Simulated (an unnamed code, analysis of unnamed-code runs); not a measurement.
# SrAl2S4 (Cccm): the host for defect calculations, part 3 of 3

Aim: the runs on the perfect crystal SrAl2S4 (Cccm) that a defect calculation needs first.

unnamed code; plane-wave PAW DFT, PBEsol; single point of the host's primitive cell on a dense mesh (the session's first sound run).

So far: The structure; Primitive cell on a dense mesh; Self-consistent run; Defect free supercell relaxed from its symmetric sites.

### 5. Defect free supercell relaxed from displaced atoms

This step: plane-wave PAW DFT, PBEsol; relaxation of the defect-free supercell from random displacements, a test of the host's stability (unnamed code).

pristine.rattled/input.yaml

```yaml
crystal:
  lattice:
    - [8.8756284473, -15.5502256356, 0.0]
    - [8.8756284473, 15.5502256356, 0.0]
    - [0.0, 0.0, 10.4147745214]
  atoms:
    - { symbol: Sr, position: [0.1666666667, 0.1666666667, 0.25] }
    - { symbol: Sr, position: [0.1666666667, 0.1666666667, 0.75] }
    - { symbol: Al, position: [0.2542604052, 0.0798757876, 0.0] }
    - { symbol: Al, position: [0.0790729282, 0.2534575457, 0.0] }
    - { symbol: Al, position: [0.2534575457, 0.0790729282, 0.5] }
    - { symbol: Al, position: [0.0798757876, 0.2542604052, 0.5] }
    - { symbol: S, position: [0.1175758979, 0.0607114441, 0.0] }
    - { symbol: S, position: [0.2157574355, 0.2726218892, 0.0] }
    - { symbol: S, position: [0.2726218892, 0.2157574355, 0.5] }
    - { symbol: S, position: [0.0607114441, 0.1175758979, 0.5] }
    - { symbol: S, position: [0.1666666667, 0.0, 0.3348619159] }
    - { symbol: S, position: [0.0, 0.1666666667, 0.1651380841] }
    - { symbol: S, position: [0.1666666667, 0.0, 0.6651380841] }
    - { symbol: S, position: [0.0, 0.1666666667, 0.8348619159] }
    - { symbol: Sr, position: [0.1666666667, 0.5, 0.25] }
    - { symbol: Sr, position: [0.1666666667, 0.5, 0.75] }
    - { symbol: Al, position: [0.2542604052, 0.413209121, 0.0] }
    - { symbol: Al, position: [0.0790729282, 0.586790879, 0.0] }
    - { symbol: Al, position: [0.2534575457, 0.4124062615, 0.5] }
    - { symbol: Al, position: [0.0798757876, 0.5875937385, 0.5] }
    - { symbol: S, position: [0.1175758979, 0.3940447775, 0.0] }
    - { symbol: S, position: [0.2157574355, 0.6059552225, 0.0] }
    - { symbol: S, position: [0.2726218892, 0.5490907688, 0.5] }
    - { symbol: S, position: [0.0607114441, 0.4509092312, 0.5] }
    - { symbol: S, position: [0.1666666667, 0.3333333333, 0.3348619159] }
    - { symbol: S, position: [0.0, 0.5, 0.1651380841] }
    - { symbol: S, position: [0.1666666667, 0.3333333333, 0.6651380841] }
    - { symbol: S, position: [0.0, 0.5, 0.8348619159] }
    - { symbol: Sr, position: [0.1666666667, 0.8333333333, 0.25] }
    - { symbol: Sr, position: [0.1666666667, 0.8333333333, 0.75] }
[... 90 atom lines left out ...]
    - { symbol: S, position: [0.9392885559, 0.8824241021, 0.5] }
    - { symbol: S, position: [0.7273781108, 0.7842425645, 0.5] }
    - { symbol: S, position: [0.8333333333, 0.6666666667, 0.3348619159] }
    - { symbol: S, position: [0.6666666667, 0.8333333333, 0.1651380841] }
    - { symbol: S, position: [0.8333333333, 0.6666666667, 0.6651380841] }
    - { symbol: S, position: [0.6666666667, 0.8333333333, 0.8348619159] }
basis:
  ecutwfc: 420
  xc_grid: 2
hamiltonian:
  xc: pbesol
kpoints:
  mp_grid: { grid: [1, 1, 1] }
scf:
  occupations: { method: fermi_dirac, width: 0.01 }
  max_iter: 80
output:
  forces: true
relax:
  f_tol: 0.01
  max_steps: 120
  random_displacement: { amplitude: 0.08, seed: 57 }
checkpoint:
  write: "../pristine.rattled.run"
  compress: false
  write_wavefunctions: false
  write_every: 100000
```

Launch:

```
$ dft run input.yaml --threads 4 --pin off --max-ram 7536MiB --backend cpu --events-out ev --progress --plain --runs-dir out
```

Numbers of over 12 decimals in the logs are rounded to 6 here.

Log:

```text
[...]
Crystal: 126 atoms, lattice volume = 2874.853 Å³
Basis set: ecut = 420 eV, 56257 PW (Γ), exchange–correlation on 240×240×144 points (8 copies of the dense FFT grid, shifted against one another)
Bands: 486, of which v1, the nominal top of the filled ones, is band 360 counted from 1 (359 counted from 0)
Symmetry: 1 space group operations
k-points: 1
[...]
SCF iter   1: F=—  HF=-145636.752575 eV  |F-HF|=—  |Δ(HF+E_count)|=         —  Δρ=3.38e-3  dr2=5.10e-1  ethr=1.77e-3  ⟨swp⟩=8.0  Hψ=2548  notcnv=0  defer=74
[...]
SCF iter   6: F=-145636.629194 eV  HF=-145636.629192 eV  |F-HF|=1.93e-6  |Δ(HF+E_count)|=   9.17e-6  Δρ=6.00e-6  dr2=2.14e-6  ethr=3.47e-10  ⟨swp⟩=5.0  Hψ=1548  notcnv=0
SCF 1 converged in 6 iterations: F = -145636.629194 eV  dr2 = 2.14e-6
[...]
relax step   1: F+E_penalty+E_count = -145636.62919383 eV  Δ(F+E_penalty+E_count) = +0.000e0 eV  max|allowed force component| = 2.175e0 eV/Å  Δτ_max = 0.0000 Å  (6 SCF iters, dr2 threshold 2.50e-6 eV, accepted)
[...]
relax step   2: F+E_penalty+E_count = -145639.74233850 eV  Δ(F+E_penalty+E_count) = -3.113e0 eV  max|allowed force component| = 1.023e0 eV/Å  Δτ_max = 0.1944 Å  (7 SCF iters, dr2 threshold 1.00e-4 eV, accepted)
relax step   3: F+E_penalty+E_count = -145640.47937200 eV  Δ(F+E_penalty+E_count) = -7.370e-1 eV  max|allowed force component| = 2.975e-2 eV/Å  Δτ_max = 0.1318 Å  (6 SCF iters, dr2 threshold 6.54e-5 eV, accepted)
relax step   4: F+E_penalty+E_count = -145640.47937620 eV  Δ(F+E_penalty+E_count) = -4.196e-6 eV  max|allowed force component| = 2.969e-2 eV/Å  Δτ_max = 0.0000 Å  (4 SCF iters, accepted)
SCF iter   1: F=—  HF=-145640.481590 eV  |F-HF|=—  |Δ(HF+E_count)|=         —  Δρ=3.71e-4  dr2=3.82e-3  ethr=1.50e-5  ⟨swp⟩=4.0  Hψ=848  notcnv=0  defer=122
[...]
SCF iter   6: F=-145640.482434 eV  HF=-145640.482434 eV  |F-HF|=3.51e-8  |Δ(HF+E_count)|=   1.81e-7  Δρ=8.19e-7  dr2=4.05e-8  ethr=1.39e-11  ⟨swp⟩=4.0  Hψ=1537  notcnv=0
SCF 5 converged in 6 iterations: F = -145640.482434 eV  dr2 = 4.05e-8
relax step   5: F+E_penalty+E_count = -145640.48243396 eV  Δ(F+E_penalty+E_count) = -3.058e-3 eV  max|allowed force component| = 1.847e-3 eV/Å  Δτ_max = 0.0113 Å  (6 SCF iters, accepted)
SCF converged after 6 iterations
Free energy (F): -145640.482434 eV
[...]
Internal energy: -145640.482434 eV  (E = F + TS)
E sigma→0 (E₀):  -145640.482434 eV
Fermi energy:    6.342443 eV
[...]
--- Forces (eV/Å), atoms counted from 1 ---
  atom   1  Sr    -0.00048347    -0.00068147    -0.00004975
  atom   2  Sr     0.00005568     0.00009443    -0.00019158
  atom   3  Al     0.00078698     0.00046313    -0.00044300
  atom   4  Al     0.00050916    -0.00109388    -0.00036575
  atom   5  Al     0.00026755     0.00015432    -0.00115272
  atom   6  Al     0.00049578    -0.00112023     0.00031174
  atom   7  S      0.00009559     0.00068587    -0.00055956
  atom   8  S      0.00062980     0.00042649     0.00017197
  atom   9  S     -0.00090772     0.00022272     0.00051597
  atom  10  S     -0.00091231    -0.00035878    -0.00075923
  atom  11  S     -0.00105772     0.00029906     0.00106659
  atom  12  S      0.00024179    -0.00020566    -0.00070166
  atom  13  S     -0.00062131    -0.00105823    -0.00060538
  atom  14  S     -0.00038145     0.00004930     0.00013063
  atom  15  Sr     0.00061249    -0.00044221    -0.00009917
  atom  16  Sr    -0.00036558    -0.00139142    -0.00027930
  atom  17  Al     0.00033898    -0.00089365    -0.00003459
  atom  18  Al    -0.00073293     0.00001138     0.00036780
  atom  19  Al     0.00061468    -0.00097719     0.00001902
  atom  20  Al    -0.00056423     0.00023987    -0.00046264
  atom  21  S      0.00026866    -0.00067249     0.00011998
  atom  22  S      0.00049633    -0.00039243     0.00077051
  atom  23  S     -0.00077807     0.00018950    -0.00094463
  atom  24  S     -0.00018175     0.00044242     0.00000127
  atom  25  S      0.00012262    -0.00034135     0.00063570
  atom  26  S      0.00110561    -0.00116262    -0.00046946
  atom  27  S      0.00025341    -0.00129119     0.00068708
  atom  28  S      0.00109376     0.00013594     0.00059817
  atom  29  Sr    -0.00017725     0.00037252    -0.00033207
  atom  30  Sr    -0.00058330    -0.00028638     0.00018016
  atom  31  Al    -0.00028424     0.00039865     0.00060264
  atom  32  Al     0.00062426     0.00031481     0.00003069
  atom  33  Al     0.00015419    -0.00030405     0.00007949
  atom  34  Al     0.00058198    -0.00047372     0.00054045
  atom  35  S     -0.00037570    -0.00025122     0.00085466
  atom  36  S     -0.00037590     0.00065423     0.00003257
  atom  37  S     -0.00037720     0.00032836    -0.00049015
  atom  38  S     -0.00107391     0.00035051    -0.00042366
  atom  39  S      0.00060822    -0.00022202    -0.00040092
  atom  40  S      0.00036683     0.00003101    -0.00003222
[...]
atom 115  Al    -0.00034576    -0.00032261     0.00048911
  atom 116  Al     0.00030649    -0.00041904     0.00001885
  atom 117  Al    -0.00077343    -0.00000501     0.00006957
  atom 118  Al     0.00077720    -0.00046534     0.00003414
  atom 119  S      0.00068111     0.00065874     0.00041257
  atom 120  S     -0.00098700    -0.00019392    -0.00012371
  atom 121  S     -0.00118106    -0.00044998     0.00049978
  atom 122  S     -0.00021354    -0.00010584     0.00030443
  atom 123  S      0.00087045     0.00007584     0.00016913
  atom 124  S     -0.00064800     0.00016698     0.00047780
  atom 125  S     -0.00061798     0.00016966    -0.00028316
  atom 126  S     -0.00046434     0.00045396     0.00047032
  max |Σ_I F_I| component: 5.38e-5 eV/Å
--- Relaxed structure (5 steps of the walk, 5 accepted, 0 SCFs on fresh bases) ---
  F+E_penalty+E_count = -145640.48243396 eV   max|allowed force component| = 1.847e-3 eV/Å
  atoms:
    - { symbol: Sr, position: [0.166660, 0.166452, 0.250340] }
    - { symbol: Sr, position: [0.166657, 0.166443, 0.750347] }
    - { symbol: Al, position: [0.254256, 0.079500, 0.000403] }
    - { symbol: Al, position: [0.079005, 0.253316, 0.000347] }
    - { symbol: Al, position: [0.253565, 0.078850, 0.500360] }
    - { symbol: Al, position: [0.079707, 0.254032, 0.500266] }
    - { symbol: S, position: [0.117593, 0.060786, 0.000376] }
    - { symbol: S, position: [0.215681, 0.272034, 0.000337] }
    - { symbol: S, position: [0.272305, 0.215528, 0.500340] }
    - { symbol: S, position: [0.061022, 0.117378, 0.500317] }
    - { symbol: S, position: [0.166718, -0.000209, 0.335430] }
    - { symbol: S, position: [-6.527721885569993e-5, 0.166391, 0.165192] }
    - { symbol: S, position: [0.166620, -0.000216, 0.665185] }
    - { symbol: S, position: [-2.8262723305666482e-5, 0.166426, 0.835447] }
    - { symbol: Sr, position: [0.166622, 0.499765, 0.250324] }
    - { symbol: Sr, position: [0.166636, 0.499761, 0.750318] }
    - { symbol: Al, position: [0.254195, 0.412849, 0.000348] }
    - { symbol: Al, position: [0.079034, 0.586657, 0.000261] }
    - { symbol: Al, position: [0.253521, 0.412169, 0.500302] }
    - { symbol: Al, position: [0.079742, 0.587344, 0.500377] }
    - { symbol: S, position: [0.117525, 0.394130, 0.000337] }
    - { symbol: S, position: [0.215696, 0.605357, 0.000279] }
    - { symbol: S, position: [0.272291, 0.548856, 0.500332] }
    - { symbol: S, position: [0.061020, 0.450675, 0.500309] }
    - { symbol: S, position: [0.166628, 0.333107, 0.335411] }
    - { symbol: S, position: [-4.4120658118124156e-5, 0.499779, 0.165162] }
    - { symbol: S, position: [0.166591, 0.333099, 0.665146] }
    - { symbol: S, position: [-3.998780289335424e-5, 0.499717, 0.835419] }
    - { symbol: Sr, position: [0.166671, 0.833078, 0.250330] }
    - { symbol: Sr, position: [0.166682, 0.833141, 0.750309] }
    - { symbol: Al, position: [0.254239, 0.746174, 0.000257] }
    - { symbol: Al, position: [0.079068, 0.919971, 0.000338] }
    - { symbol: Al, position: [0.253540, 0.745478, 0.500371] }
    - { symbol: Al, position: [0.079771, 0.920719, 0.500257] }
    - { symbol: S, position: [0.117577, 0.727476, 0.000258] }
    - { symbol: S, position: [0.215744, 0.938691, 0.000354] }
    - { symbol: S, position: [0.272301, 0.882165, 0.500356] }
    - { symbol: S, position: [0.061066, 0.784055, 0.500309] }
    - { symbol: S, position: [0.166629, 0.666417, 0.335504] }
    - { symbol: S, position: [-3.0491277673905248e-5, 0.833041, 0.165158] }
    - { symbol: S, position: [0.166643, 0.666413, 0.665251] }
    - { symbol: S, position: [6.212496371171827e-6, 0.833116, 0.835423] }
    - { symbol: Sr, position: [0.499969, 0.166358, 0.250406] }
    - { symbol: Sr, position: [0.499984, 0.166364, 0.750377] }
    - { symbol: Al, position: [0.587596, 0.079481, 0.000401] }
    - { symbol: Al, position: [0.412429, 0.253273, 0.000352] }
    - { symbol: Al, position: [0.586896, 0.078796, 0.500349] }
    - { symbol: Al, position: [0.413108, 0.254013, 0.500365] }
    - { symbol: S, position: [0.450929, 0.060763, 0.000384] }
    - { symbol: S, position: [0.549100, 0.271988, 0.000380] }
    - { symbol: S, position: [0.605601, 0.215460, 0.500375] }
    - { symbol: S, position: [0.394370, 0.117338, 0.500386] }
    - { symbol: S, position: [0.499987, -0.000292, 0.335494] }
    - { symbol: S, position: [0.333346, 0.166426, 0.165245] }
    - { symbol: S, position: [0.500016, -0.000275, 0.665234] }
    - { symbol: S, position: [0.333336, 0.166359, 0.835504] }
    - { symbol: Sr, position: [0.499976, 0.499703, 0.250327] }
    - { symbol: Sr, position: [0.499989, 0.499718, 0.750335] }
    - { symbol: Al, position: [0.587599, 0.412797, 0.000293] }
    - { symbol: Al, position: [0.412372, 0.586623, 0.000288] }
    - { symbol: Al, position: [0.586913, 0.412159, 0.500371] }
    - { symbol: Al, position: [0.413092, 0.587324, 0.500314] }
    - { symbol: S, position: [0.450930, 0.394076, 0.000320] }
    - { symbol: S, position: [0.549039, 0.605332, 0.000283] }
    - { symbol: S, position: [0.605617, 0.548826, 0.500332] }
    - { symbol: S, position: [0.394332, 0.450643, 0.500302] }
    - { symbol: S, position: [0.500021, 0.333075, 0.335503] }
    - { symbol: S, position: [0.333312, 0.499760, 0.165188] }
    - { symbol: S, position: [0.500011, 0.333065, 0.665231] }
    - { symbol: S, position: [0.333278, 0.499707, 0.835449] }
    - { symbol: Sr, position: [0.499943, 0.833001, 0.250365] }
    - { symbol: Sr, position: [0.500000, 0.833072, 0.750355] }
    - { symbol: Al, position: [0.587576, 0.746155, 0.000247] }
    - { symbol: Al, position: [0.412412, 0.919950, 0.000388] }
    - { symbol: Al, position: [0.586898, 0.745451, 0.500339] }
    - { symbol: Al, position: [0.413101, 0.920641, 0.500382] }
[...]
- { symbol: Sr, position: [0.833268, 0.166384, 0.250260] }
    - { symbol: Sr, position: [0.833305, 0.166396, 0.750287] }
    - { symbol: Al, position: [0.920876, 0.079510, 0.000290] }
    - { symbol: Al, position: [0.745713, 0.253306, 0.000300] }
    - { symbol: Al, position: [0.920191, 0.078825, 0.500230] }
    - { symbol: Al, position: [0.746416, 0.253990, 0.500303] }
[...]
- { symbol: Sr, position: [0.833310, 0.499749, 0.250272] }
    - { symbol: Sr, position: [0.833345, 0.499755, 0.750260] }
    - { symbol: Al, position: [0.920897, 0.412846, 0.000317] }
    - { symbol: Al, position: [0.745719, 0.586618, 0.000252] }
    - { symbol: Al, position: [0.920203, 0.412155, 0.500267] }
    - { symbol: Al, position: [0.746443, 0.587367, 0.500310] }
[...]
- { symbol: S, position: [0.833285, 0.333077, 0.335416] }
    - { symbol: S, position: [0.666651, 0.499736, 0.165145] }
    - { symbol: S, position: [0.833327, 0.333057, 0.665149] }
    - { symbol: S, position: [0.666653, 0.499687, 0.835403] }
    - { symbol: Sr, position: [0.833303, 0.833055, 0.250215] }
    - { symbol: Sr, position: [0.833349, 0.833107, 0.750227] }
    - { symbol: Al, position: [0.920910, 0.746175, 0.000244] }
    - { symbol: Al, position: [0.745711, 0.919965, 0.000252] }
    - { symbol: Al, position: [0.920248, 0.745528, 0.500246] }
    - { symbol: Al, position: [0.746409, 0.920657, 0.500266] }
    - { symbol: S, position: [0.784230, 0.727431, 0.000209] }
    - { symbol: S, position: [0.882395, 0.938712, 0.000260] }
    - { symbol: S, position: [0.938962, 0.882201, 0.500201] }
    - { symbol: S, position: [0.727717, 0.783998, 0.500263] }
    - { symbol: S, position: [0.833320, 0.666417, 0.335413] }
    - { symbol: S, position: [0.666650, 0.833059, 0.165115] }
    - { symbol: S, position: [0.833372, 0.666456, 0.665145] }
    - { symbol: S, position: [0.666659, 0.833056, 0.835379] }
```

Run time: 60 s. Hardware: 4 threads of Intel Xeon 6975P-C (Granite Rapids), shared host; peak memory 3.8 GiB.

The steps of the relaxation:

| step | energy less that of the first step (eV) | largest force component (eV/Å) |
| --- | --- | --- |
| 1 | 0.0000 | 2.1749 |
| 2 | -3.1131 | 1.0230 |
| 3 | -3.8502 | 0.0297 |
| 4 | -3.8502 | 0.0297 |
| 5 | -3.8532 | 0.0018 |

The relaxation ends 31 meV an atom lower than the displaced start, with a largest force component of 0.0018 eV/Å.

### 6. Outcome

```json
{
  "supercell relaxed in its symmetry less the displaced and relaxed one": "0.000 eV",
  "energy an atom at the zone centre alone less that on the dense mesh": "0.012 eV"
}
```

In words: Step 4: From the first step to the last the energy fell by 0.010 eV, and the largest move was 0.006 Å (S35 and 35 other atoms alike). Step 5: The energy fell by 3.853 eV from the randomly displaced start; against the sites as typed, S50 ends farthest off, by 0.01 Å, once the mean shift is taken out. The displaced cell ends within 0.01 eV of the symmetric one relaxed in its symmetry, so no lower structure shows in this supercell. All at zero temperature.

[Logs are printed without paths, hosts, clocks, repeated set-up lines and the standing remarks that a program may print on its own settings, such as how far it seeks lower states.]

[Hosts, paths, dates, database ids (printed as entryN), source tags and the programs' standing remarks are cut or masked in the printed files.]

[Runs of the host that timed out are not shown.]

[For some hosts the program warned that the k-mesh of the response run may be too coarse for force constants and the static dielectric constant; such warnings are not always shown.]
